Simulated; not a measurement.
# ZrPbO3, mode at q = (-0.5, -0.5, -0.5) of 182.4i cm⁻¹, pattern of space group no. 74: energy from the parent against largest atomic shift, fitted and tested on a withheld row

System: ZrPbO3, mode at q = (-0.5, -0.5, -0.5) of 182.4i cm⁻¹, pattern of space group no. 74, 2 Zr, 2 Pb and 6 O in the cell. Cell as run: a = 5.857, b = 5.857, c = 5.857 Å, angles 90.0, 60.0, 60.0°, 10 atoms. From the study “ZrPbO3 (Pm-3m): a soft mode frozen in”.

Method: DFT PBEsol, scalar-relativistic, plane waves, PAW; PAW set soft_1. Settings shared by all rows: cutoff 420 eV. Each path keeps the symmetry of its pattern, so a lower phase may lie along a pattern not tried. The q mesh stands for a supercell only 8.3 Å across, so branches between the solved wavevectors are rough. Spin-orbit coupling is left out, which can matter for the heavy elements here.

Results; the value marked ? is withheld:

```csv
largest atomic shift (Å),energy from the parent (meV/atom)
0,0.00
0.04,-0.62
0.08,?
0.14,-7.24
0.22,-16.38
0.32,-29.04
0.45,-38.53
0.6,-20.67
```

Q: Choose a law, fit it, and give the withheld energy from the parent (largest atomic shift = 0.08 Å).

**Law.** Measured from the parent, where it is zero, the energy is expanded in even powers of the amplitude, as for a mode whose two signs are alike. In symbols, E = c2 u² + c4 u⁴ + c6 u⁶, with energy from the parent in meV/atom.

**Fit.** Least squares on 6 rows gives c2 = -387.709, c4 = 1049.83 and c6 = -367.694.

```csv
largest atomic shift (Å),computed,fit,computed − fit
0.04,-0.62,-0.618,-0.002
0.14,-7.24,-7.199,-0.041
0.22,-16.38,-16.348,-0.032
0.32,-29.04,-29.088,0.048
0.45,-38.53,-38.515,-0.015
0.6,-20.67,-20.672,0.002
```

The quadratic term is negative, so the parent is unstable along this mode; the fit's minimum lies at u = 0.455 Å, 38.5 meV/atom down.

**Prediction.** At largest atomic shift = 0.08 Å the law predicts -2.438 meV/atom. The computed value is -2.46 meV/atom, 0.022 below the prediction. The row lies between fitted rows, so this is an interpolation. The miss is smaller than the rms residual of the fit, 0.030.

Wall times in the study that this comes from, which may hold more runs than are used here (PBEsol, ZrPbO3, cutoff 420 eV), all on 4 threads of Intel Xeon Platinum 8259CL at 2.50GHz (Skylake/Cascade Lake), shared host:

| run | atoms | k-mesh | q-mesh | runs | wall time |
| --- | --- | --- | --- | --- | --- |
| SCF | 5 | 4×4×4 | – | 1 | 4.8 s |
| cell relaxation | 5 | 6×6×6 | – | 1 | 6.8 s |
| cell relaxation | 5 | 8×8×8 | – | 1 | 3.2 s |
| DFPT phonons and Raman tensors | 5 | 8×8×8 | – | 1 | 2.4 min |
| cell relaxation | 5 | 12×12×12 | – | 1 | 6.8 s |
| DFPT phonons and Raman tensors | 5 | 12×12×12 | – | 1 | 4.7 min |
| DFPT phonons | 5 | 12×12×12 | 2×2×2 | 3 | 5.5 to 6.9 min each |
| SCF | 5 | 12×12×12 | – | 2 | 2.4 to 2.5 s each |
| SCF | 10 | 8×8×8 | – | 24 | 3.4 to 19 s each |
| cell relaxation | 10 | 8×8×8 | – | 3 | 24 s to 5.2 min each |
| cell relaxation | 10 | 6×6×6 | – | 1 | 9.5 s |

[Logs are printed without paths, hosts, clocks, repeated set-up lines and the standing remarks that a program may print on its own settings, such as how far it seeks lower states.]

[Hosts, paths, dates, database ids (printed as entryN), source tags and the programs' standing remarks are cut or masked in the printed files.]
